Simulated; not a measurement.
## Preparing Ca3Al2N4 (C2/c) as a host crystal

Before any defect goes in: Ca3Al2N4 (C2/c) at rest, and how it screens a charge.

Main program and level: unnamed code; plane-wave PAW DFT, PBEsol; relaxation of the host's cell and atoms; PAW set soft_1, in the first sound run; inputs show where later runs differ.

Most raw output is cut from this account.

**1. Starting point**

Symmetry: C2/c, No. 15, monoclinic system. Conventional cell: a = 10.587 Å, b = 8.237 Å, c = 5.496 Å, α = 90.00°, β = 92.13°, γ = 90.00°. Ca has 6 N at 2.44 to 2.91 Å and 1 Al at 2.84 Å and 1 Ca at 2.93 Å nearest. Nearest to Ca lie 6 N at 2.45 to 2.57 Å. Al has 4 N at 1.89 to 1.96 Å nearest. Nearest to N lie 2 Al at 1.92 to 1.96 Å and 5 Ca at 2.56 to 2.91 Å. Nearest to N lie 2 Al at 1.89 to 1.90 Å and 4 Ca at 2.44 to 2.52 Å. Farther neighbours and most contacts between anions are not listed.

As a file:

```xyz
18
Lattice="5.2935 -4.1183 0.0000 5.2935 4.1183 0.0000 -0.2044 0.0000 5.4926" Properties=species:S:1:pos:R:3 pbc="T T T"
Ca    3.9730    2.9847    2.4983
Ca    6.4095   -2.9847    2.9943
Ca    5.2424   -0.8356    1.3731
Ca    5.1401    0.8356    4.1194
Ca    3.8707   -2.9847    5.2446
Ca    6.5118    2.9847    0.2480
Al    3.1089    0.9791    0.4820
Al    7.2736   -0.9791    5.0106
Al    7.3758    0.9791    2.2643
Al    3.0067   -0.9791    3.2283
N     3.7943    2.6271    5.3830
N     3.3766   -0.6022    5.0407
N     6.4860    2.6271    2.8559
N     3.4788    0.6022    2.2944
N     3.8965   -2.6271    2.6367
N     6.9037   -0.6022    3.1982
N     6.5882   -2.6271    0.1096
N     7.0059    0.6022    0.4519
```

**2. Host cell relaxation**

Lattice and positions are set free, within the symmetry that the program keeps.

Contents of cell/input.yaml:

```yaml
crystal:
  lattice:
    - [5.293473, -4.1183131, 0.0]
    - [5.293473, 4.1183131, 0.0]
    - [-0.2044426, 0.0, 5.492595]
  atoms:
    - { symbol: Ca, position: [0.02168804, 0.74642056, 0.45485505] }
    - { symbol: Ca, position: [0.97831196, 0.25357944, 0.54514495] }
    - { symbol: Ca, position: [0.60144842, 0.39855158, 0.25] }
    - { symbol: Ca, position: [0.39855158, 0.60144842, 0.75] }
    - { symbol: Ca, position: [0.74642056, 0.02168804, 0.95485505] }
    - { symbol: Ca, position: [0.25357944, 0.97831196, 0.04514495] }
    - { symbol: Al, position: [0.17648586, 0.41422068, 0.08774908] }
    - { symbol: Al, position: [0.82351414, 0.58577932, 0.91225092] }
    - { symbol: Al, position: [0.58577932, 0.82351414, 0.41225092] }
    - { symbol: Al, position: [0.41422068, 0.17648586, 0.58774908] }
    - { symbol: "N", position: [0.0583633, 0.69627782, 0.98005368] }
    - { symbol: "N", position: [0.40978035, 0.26354645, 0.91773266] }
    - { symbol: "N", position: [0.30372218, 0.9416367, 0.51994632] }
    - { symbol: "N", position: [0.26354645, 0.40978035, 0.41773266] }
    - { symbol: "N", position: [0.69627782, 0.0583633, 0.48005368] }
    - { symbol: "N", position: [0.73645355, 0.59021965, 0.58226734] }
    - { symbol: "N", position: [0.9416367, 0.30372218, 0.01994632] }
    - { symbol: "N", position: [0.59021965, 0.73645355, 0.08226734] }
basis:
  ecutwfc: 420
  xc_grid: 2
hamiltonian:
  xc: pbesol
  pseudopotentials: { kind: paw, paw: { folder: soft_1 }, xc_functional: pbe }
kpoints:
  mp_grid: { grid: [5, 5, 5] }
scf:
  occupations: { method: fixed }
  max_iter: 100
relax:
  f_tol: 0.005
  max_steps: 60
  cell: {}
output:
  forces: true
  stress: true
checkpoint:
  write: "../cell.run"
  compress: false
  write_wavefunctions: false
  write_every: 100000
```

Command:

```
$ dft run input.yaml --threads 4 --pin off --max-ram 7536MiB --backend cpu --events-out ev --progress --plain --runs-dir out
```

Wall time 47 s (4 threads of Arm Neoverse V2, shared host); peak memory 0.99 GiB; 3.1 min of CPU time.

Step by step:

| step | energy less that of the first step (eV) | largest force component (eV/Å) | pressure (GPa) | volume (Å³) |
| --- | --- | --- | --- | --- |
| 1 | 0.0000 | 0.2419 | -1.35 | 239.48 |
| 2 | -0.0230 | 0.1940 | 1.31 | 233.39 |
| 3 | -0.0435 | 0.0378 | 0.22 | 235.63 |
| 4 | -0.0442 | 0.0282 | 0.13 | 235.72 |
| 5 | -0.0445 | 0.0106 | -0.06 | 235.94 |
| 6 | -0.0447 | 0.0019 | 0.01 | 235.85 |
| 7* | -0.0409 | 0.0019 | -0.03 | 235.85 |

Relaxation steps marked * repeat the geometry before them on a plane-wave basis chosen anew for their cell, so energy and pressure can jump there.

Forces are held to the 4 operations that the run works with; a distortion that breaks them can't arise in this run.

```csv
cell as run,before,after,change
a (Å),6.707,6.664,-0.6 %
b (Å),6.707,6.664,-0.6 %
c (Å),5.496,5.476,-0.4 %
α (°),91.68,91.56,-0.1 %
β (°),91.68,91.56,-0.1 %
γ (°),75.77,76.01,+0.3 %
volume (Å³/atom),13.30,13.10,-1.5 %
```

The atoms that moved most (Å, as changes of fractional coordinates times the final cell):

| atom | dx | dy | dz | length |
| --- | --- | --- | --- | --- |
| N12 | 0.013 | -0.016 | 0.021 | 0.029 |
| N18 | -0.013 | 0.016 | -0.021 | 0.029 |
| N16 | -0.013 | -0.016 | -0.021 | 0.029 |
| N14 | 0.013 | 0.016 | 0.021 | 0.029 |
| N17 | -0.016 | -0.009 | -0.002 | 0.019 |
| N13 | -0.016 | 0.009 | -0.002 | 0.019 |
| N11 | 0.016 | 0.009 | 0.002 | 0.019 |
| N15 | 0.016 | -0.009 | 0.002 | 0.019 |

The relaxed structure:

```xyz
18
Lattice="5.2509 -4.1035 0.0068 5.2509 4.1035 0.0068 -0.1958 0.0000 5.4728" Properties=species:S:1:pos:R:3 pbc="T T T"
Ca    3.9488    2.9756    2.4898
Ca    6.3571   -2.9756    2.9965
Ca    5.2019   -0.8328    1.3750
Ca    5.1040    0.8328    4.1113
Ca    3.8510   -2.9756    5.2262
Ca    6.4550    2.9756    0.2601
Al    3.0880    0.9764    0.4932
Al    7.2179   -0.9764    4.9931
Al    7.3158    0.9764    2.2567
Al    2.9901   -0.9764    3.2296
N     3.7866    2.6270    5.3712
N     3.3687   -0.6164    5.0477
N     6.4215    2.6270    2.8515
N     3.4666    0.6164    2.3113
N     3.8845   -2.6270    2.6348
N     6.8393   -0.6164    3.1750
N     6.5193   -2.6270    0.1151
N     6.9372    0.6164    0.4386
```

This step gave:

| Property | Result |
| --- | --- |
| pressure | -0.02718 GPa |

The relaxation ends with a largest force component of 0.0019 eV/Å and a pressure of -0.03 GPa.

**3. Dielectric tensors of the host**

The response to a uniform electric field gives the electronic dielectric tensor.

This step: plane-wave PAW DFPT, PBEsol; dielectric tensors, Born charges and zone-centre modes of the host; PAW set soft_1.

Contents of eps/input.yaml:

```yaml
crystal:
  lattice:
    - [5.250859721, -4.1034529611, 0.0067689327]
    - [5.250859721, 4.1034529611, 0.0067689327]
    - [-0.195773249, 0.0, 5.4727533108]
  atoms:
    - { symbol: Ca, position: [0.0219101927, 0.7470537973, 0.4539904047] }
    - { symbol: Ca, position: [0.9780898073, 0.2529462027, 0.5460095953] }
    - { symbol: Ca, position: [0.60147412, 0.39852588, 0.25] }
    - { symbol: Ca, position: [0.39852588, 0.60147412, 0.75] }
    - { symbol: Ca, position: [0.7470537973, 0.0219101927, 0.9539904047] }
    - { symbol: Ca, position: [0.2529462027, 0.9780898073, 0.0460095953] }
    - { symbol: Al, position: [0.1767387589, 0.4146936789, 0.0893937099] }
    - { symbol: Al, position: [0.8232612411, 0.5853063211, 0.9106062901] }
    - { symbol: Al, position: [0.5853063211, 0.8232612411, 0.4106062901] }
    - { symbol: Al, position: [0.4146936789, 0.1767387589, 0.5893937099] }
    - { symbol: "N", position: [0.0587519612, 0.6989447186, 0.9805058192] }
    - { symbol: "N", position: [0.4130595765, 0.2628563793, 0.9214921273] }
    - { symbol: "N", position: [0.3010552814, 0.9412480388, 0.5194941808] }
    - { symbol: "N", position: [0.2628563793, 0.4130595765, 0.4214921273] }
    - { symbol: "N", position: [0.6989447186, 0.0587519612, 0.4805058192] }
    - { symbol: "N", position: [0.7371436207, 0.5869404235, 0.5785078727] }
    - { symbol: "N", position: [0.9412480388, 0.3010552814, 0.0194941808] }
    - { symbol: "N", position: [0.5869404235, 0.7371436207, 0.0785078727] }
basis:
  ecutwfc: 420
hamiltonian:
  xc: pbesol
  pseudopotentials: { kind: paw, paw: { folder: soft_1 }, xc_functional: pbe }
kpoints:
  mp_grid: { grid: [4, 4, 5] }
scf:
  occupations: { method: fixed }
  max_iter: 100
phonons:
  method: dfpt
  dielectric: true
  rigid_motions: translations
```

Elapsed: 8.9 min, on 4 threads; peak memory 3.6 GiB.

Electronic dielectric tensor:

```
5.63 0.00 0.04
0.00 5.68 0.00
0.04 0.00 5.48
```

Static dielectric tensor:

```
16.38  0.00 -0.46
 0.00 16.13  0.00
-0.46  0.00 22.65
```

The principal values of the electronic dielectric tensor are 5.47, 5.64 and 5.68. The principal values of the static dielectric tensor are 16.13, 16.35 and 22.68.

**4. Primitive cell on a dense mesh**

A dense mesh gives the host's converged energy, against which the supercell's sampling is tested.

This step: plane-wave PAW DFT, PBEsol; single point of the host's primitive cell on a dense mesh; PAW set soft_1.

dense/input.yaml, as its differences from eps/input.yaml of step 3:

```diff
@@ -26,2 +26,3 @@
   ecutwfc: 420
+  xc_grid: 2
 hamiltonian:
@@ -30,9 +31,5 @@
 kpoints:
-  mp_grid: { grid: [4, 4, 5] }
+  mp_grid: { grid: [5, 5, 5] }
 scf:
-  occupations: { method: fixed }
-  max_iter: 100
-phonons:
-  method: dfpt
-  dielectric: true
-  rigid_motions: translations
+  occupations: { method: fermi_dirac, width: 0.01 }
+  max_iter: 80
```

Wall time 8 s (4 threads); peak memory 0.97 GiB; 32 s of CPU time.

**5. Self-consistent run**

This step: plane-wave PAW DFT, PBEsol; single point of the defect-free supercell, a test of its k-points; PAW set soft_1.

System of this step: Ca3Al2N4 (C2/c). The cell holds 72 atoms: 24 Ca, 16 Al and 32 N. Cell: a = 9.866 Å, b = 11.675 Å, c = 13.328 Å, α = 45.9°, β = 60.2°, γ = 75.9°.

Contents of pristine.sampling/input.yaml:

```yaml
crystal:
  lattice:
    - [-0.195773249, 8.2069059222, 5.4727533108]
    - [10.3059461929, 0.0, 5.4862911762]
    - [10.5017194419, 8.2069059222, 0.0135378654]
  atoms:
    - { symbol: Ca, position: [0.216040106, 0.2379502987, 0.1465316963] }
    - { symbol: Ca, position: [0.216040106, 0.2379502987, 0.6465316963] }
    - { symbol: Ca, position: [0.716040106, 0.7379502987, 0.1465316963] }
    - { symbol: Ca, position: [0.716040106, 0.7379502987, 0.6465316963] }
    - { symbol: Ca, position: [0.283959894, 0.2620497013, 0.3534683037] }
    - { symbol: Ca, position: [0.283959894, 0.2620497013, 0.8534683037] }
    - { symbol: Ca, position: [0.783959894, 0.7620497013, 0.3534683037] }
    - { symbol: Ca, position: [0.783959894, 0.7620497013, 0.8534683037] }
[... 28 atom lines left out ...]
    - { symbol: Al, position: [0.0873500155, 0.5020436944, 0.2936725245] }
    - { symbol: Al, position: [0.0873500155, 0.5020436944, 0.7936725245] }
    - { symbol: Al, position: [0.5873500155, 0.0020436944, 0.2936725245] }
    - { symbol: Al, position: [0.5873500155, 0.0020436944, 0.7936725245] }
    - { symbol: "N", position: [0.460876929, 0.5196288902, 0.3592194497] }
    - { symbol: "N", position: [0.460876929, 0.5196288902, 0.8592194497] }
    - { symbol: "N", position: [0.960876929, 0.0196288902, 0.3592194497] }
    - { symbol: "N", position: [0.960876929, 0.0196288902, 0.8592194497] }
    - { symbol: "N", position: [0.2542162754, 0.6672758519, 0.170682126] }
    - { symbol: "N", position: [0.2542162754, 0.6672758519, 0.670682126] }
    - { symbol: "N", position: [0.7542162754, 0.1672758519, 0.170682126] }
    - { symbol: "N", position: [0.7542162754, 0.1672758519, 0.670682126] }
    - { symbol: "N", position: [0.1092194497, 0.4102747311, 0.210876929] }
    - { symbol: "N", position: [0.1092194497, 0.4102747311, 0.710876929] }
    - { symbol: "N", position: [0.6092194497, 0.9102747311, 0.210876929] }
    - { symbol: "N", position: [0.6092194497, 0.9102747311, 0.710876929] }
    - { symbol: "N", position: [0.079317874, 0.3421742533, 0.4957837246] }
    - { symbol: "N", position: [0.079317874, 0.3421742533, 0.9957837246] }
    - { symbol: "N", position: [0.579317874, 0.8421742533, 0.4957837246] }
    - { symbol: "N", position: [0.579317874, 0.8421742533, 0.9957837246] }
    - { symbol: "N", position: [0.3907805503, 0.0897252689, 0.289123071] }
    - { symbol: "N", position: [0.3907805503, 0.0897252689, 0.789123071] }
    - { symbol: "N", position: [0.8907805503, 0.5897252689, 0.289123071] }
    - { symbol: "N", position: [0.8907805503, 0.5897252689, 0.789123071] }
    - { symbol: "N", position: [0.420682126, 0.1578257467, 0.0042162754] }
    - { symbol: "N", position: [0.420682126, 0.1578257467, 0.5042162754] }
    - { symbol: "N", position: [0.920682126, 0.6578257467, 0.0042162754] }
    - { symbol: "N", position: [0.920682126, 0.6578257467, 0.5042162754] }
    - { symbol: "N", position: [0.039123071, 0.9803711098, 0.1407805503] }
    - { symbol: "N", position: [0.039123071, 0.9803711098, 0.6407805503] }
    - { symbol: "N", position: [0.539123071, 0.4803711098, 0.1407805503] }
    - { symbol: "N", position: [0.539123071, 0.4803711098, 0.6407805503] }
    - { symbol: "N", position: [0.2457837246, 0.8327241481, 0.329317874] }
    - { symbol: "N", position: [0.2457837246, 0.8327241481, 0.829317874] }
    - { symbol: "N", position: [0.7457837246, 0.3327241481, 0.329317874] }
    - { symbol: "N", position: [0.7457837246, 0.3327241481, 0.829317874] }
basis:
  ecutwfc: 420
  xc_grid: 2
hamiltonian:
  xc: pbesol
  pseudopotentials: { kind: paw, paw: { folder: soft_1 }, xc_functional: pbe }
kpoints:
  mp_grid: { grid: [1, 1, 1], shift: [0.25, 0.25, 0.25] }
scf:
  occupations: { method: fermi_dirac, width: 0.01 }
  max_iter: 80
```

Wall time 5.5 s (4 threads); peak memory 1.7 GiB; 20 s of CPU time.

This step gave:

* energy over dense mesh: 0.005441 eV/atom

**6. Defect free supercell relaxed from its symmetric sites**

This cell, the one that will hold the defects, is built from the relaxed host. Its coarser k-points can move the atoms a little, so it is relaxed from the symmetric sites, as the reference for the test of stability.

This step: plane-wave PAW DFT, PBEsol; relaxation of the defect-free supercell from its symmetric sites; PAW set soft_1.

pristine.symmetric/input.yaml, as its differences from pristine.sampling/input.yaml of step 5:

```diff
@@ -89 +89,12 @@
   max_iter: 80
+output:
+  forces: true
+relax:
+  f_tol: 0.01
+  max_steps: 60
+  escape_saddle: false
+checkpoint:
+  write: "../pristine.symmetric.run"
+  compress: false
+  write_wavefunctions: false
+  write_every: 100000
```

It took 15 s on 4 threads; peak memory 1.8 GiB; 57 s of CPU time.

Hardly anything moved in the relaxation; the energy changed by under 0.2 meV an atom.

**7. Defect free supercell relaxed from displaced atoms**

This step: plane-wave PAW DFT, PBEsol; relaxation of the defect-free supercell from random displacements, a test of the host's stability; PAW set soft_1.

pristine.rattled/input.yaml, as its differences from pristine.symmetric/input.yaml of step 6:

```diff
@@ -93,6 +93,6 @@
   f_tol: 0.01
-  max_steps: 60
-  escape_saddle: false
+  max_steps: 120
+  random_displacement: { amplitude: 0.08, seed: 8527 }
 checkpoint:
-  write: "../pristine.symmetric.run"
+  write: "../pristine.rattled.run"
   compress: false
```

Elapsed: 54 s, on 4 threads; peak memory 1.7 GiB.

Step by step:

| step | energy less that of the first step (eV) | largest force component (eV/Å) |
| --- | --- | --- |
| 1 | 0.0000 | 2.8251 |
| 2 | -1.8586 | 1.5700 |
| 3 | -3.0154 | 0.0614 |
| 4 | -3.0154 | 0.0611 |
| 5 | -3.0213 | 0.0127 |
| 6 | -3.0214 | 0.0080 |

The relaxation ends 42 meV an atom lower than the displaced start, with a largest force component of 0.0080 eV/Å.

**8. Summary of results**

| Property | Result |
| --- | --- |
| primitive cell vectors, lengths | 6.664, 6.664, 5.476 Å |
| electronic dielectric constant | principal values (5.47, 5.64, 5.68) |
| static dielectric constant | principal values (16.13, 16.35, 22.68) |
| gap on the k-mesh of the response run (PBEsol) | 2.49 eV |
| supercell relaxed in its symmetry less the displaced and relaxed one | 0.000 eV |
| energy an atom at one point at (¼, ¼, ¼) less that on the dense mesh | 0.005 eV |

**Reading.** Step 7: The energy fell by 3.021 eV from the randomly displaced start; the atoms end within 0.005 Å of the sites as typed, once the mean shift is taken out. The displaced cell ends within 0.01 eV of the symmetric one relaxed in its symmetry, so no lower structure shows in this supercell. The k-mesh can miss the band edges, so this gap is an upper bound at this level. All at zero temperature.

[Logs are printed without paths, hosts, clocks, repeated set-up lines and the standing remarks that a program may print on its own settings, such as how far it seeks lower states.]

[Hosts, paths, dates, database ids (printed as entryN), source tags and the programs' standing remarks are cut or masked in the printed files.]

[Runs of the host that timed out are not shown.]

[For some hosts the program warned that the k-mesh of the response run may be too coarse for force constants and the static dielectric constant; such warnings are not always shown.]
